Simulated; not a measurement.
## Cs (I4/mmm, 1 atom in the cell): heat capacity C_V against temperature, fitted and tested on a withheld row

This is not the structure that Cs takes at ambient pressure and room temperature (bcc); it is a model or a phase of other conditions.

System: Cs (I4/mmm, 1 atom in the cell), 1 Cs in the cell. Cell as run: a = 5.365, b = 5.365, c = 5.365 Å, angles 120.0, 120.0, 90.0°, 1 atoms. From the study “Cs (I4/mmm, 1 atom in the cell): from the cell to its phonons”.

Method: DFT PBEsol, scalar-relativistic, plane waves, PAW. Settings shared by all rows: cutoff 420 eV, 12×12×12 k-mesh, 4×4×4 q-mesh, Methfessel-Paxton occupations, smearing width 0.15 eV. The program's warnings: eigensolver not converged and image ties in doubt. Spin-orbit coupling is left out, which can matter for the heavy elements here. A phonon run warned that its eigensolver left some bands unconverged in a pass. These are harmonic frequencies at zero temperature: anharmonic shifts, linewidths and thermal expansion are left out.

Harmonic thermodynamic functions per atom, from the density of states. Interpolated from a 4×4×4 q mesh.

Computed values, one withheld:

```
temperature (K)  heat capacity C_V (J/mol-atom/K)
              0                              0.00
             50                             23.90
            100                             24.67
            200                                 ?
            300                             24.91
            400                             24.92
            500                             24.93
            600                             24.93
            700                             24.93
            800                             24.93
            900                             24.93
           1000                             24.94
```

**Question.** Fit the rows given and predict the heat capacity C_V at temperature = 200 K.

**Law.** At high temperature the harmonic heat capacity approaches 3R as C_V = 3R (1 − Θ²/20T² + b/T⁴), a parabola in 1/T², with Θ the second-moment Debye temperature. Only rows above 0.85 × 3R are used. In symbols, C_V = c0 + c1 w + c2 w², w = 10⁴/T², with heat capacity C_V in J/mol-atom/K.

**Fit.** Least squares on 10 rows gives c0 = 24.9376, c1 = -0.26986 and c2 = 0.0026148.

```
temperature (K)         w  computed     fit  computed − fit
             50         4     23.90  23.900           0.000
            100         1     24.67  24.670           0.000
            300   0.11111     24.91  24.908           0.002
            400    0.0625     24.92  24.921          -0.001
            500      0.04     24.93  24.927           0.003
            600  0.027778     24.93  24.930           0.000
            700  0.020408     24.93  24.932          -0.002
            800  0.015625     24.93  24.933          -0.003
            900  0.012346     24.93  24.934          -0.004
           1000      0.01     24.94  24.935           0.005
```

The intercept, 24.94, stands against 3R = 24.94 J/(mol K). From the linear term, Θ = √(−20 × 10⁴ c1 / c0) = 46.5 K.

**Prediction.** At temperature = 200 K, w = 0.25, so the law predicts 24.870 J/mol-atom/K. The computed value is 24.87 J/mol-atom/K, within one unit of its last digit of the prediction. The row lies between fitted rows, so this is an interpolation. The miss is of the size of the rounding of the printed values.

The run (DFPT phonons, PBEsol, Cs, 1 atom, k-mesh 12×12×12, cutoff 420 eV, q-mesh 4×4×4) took 7.7 min on 4 threads of Arm Neoverse V1, shared host.

[Logs are printed without paths, hosts, clocks, repeated set-up lines and the standing remarks that a program may print on its own settings, such as how far it seeks lower states.]

[Hosts, paths, dates, database ids (printed as entryN), source tags and the programs' standing remarks are cut or masked in the printed files.]
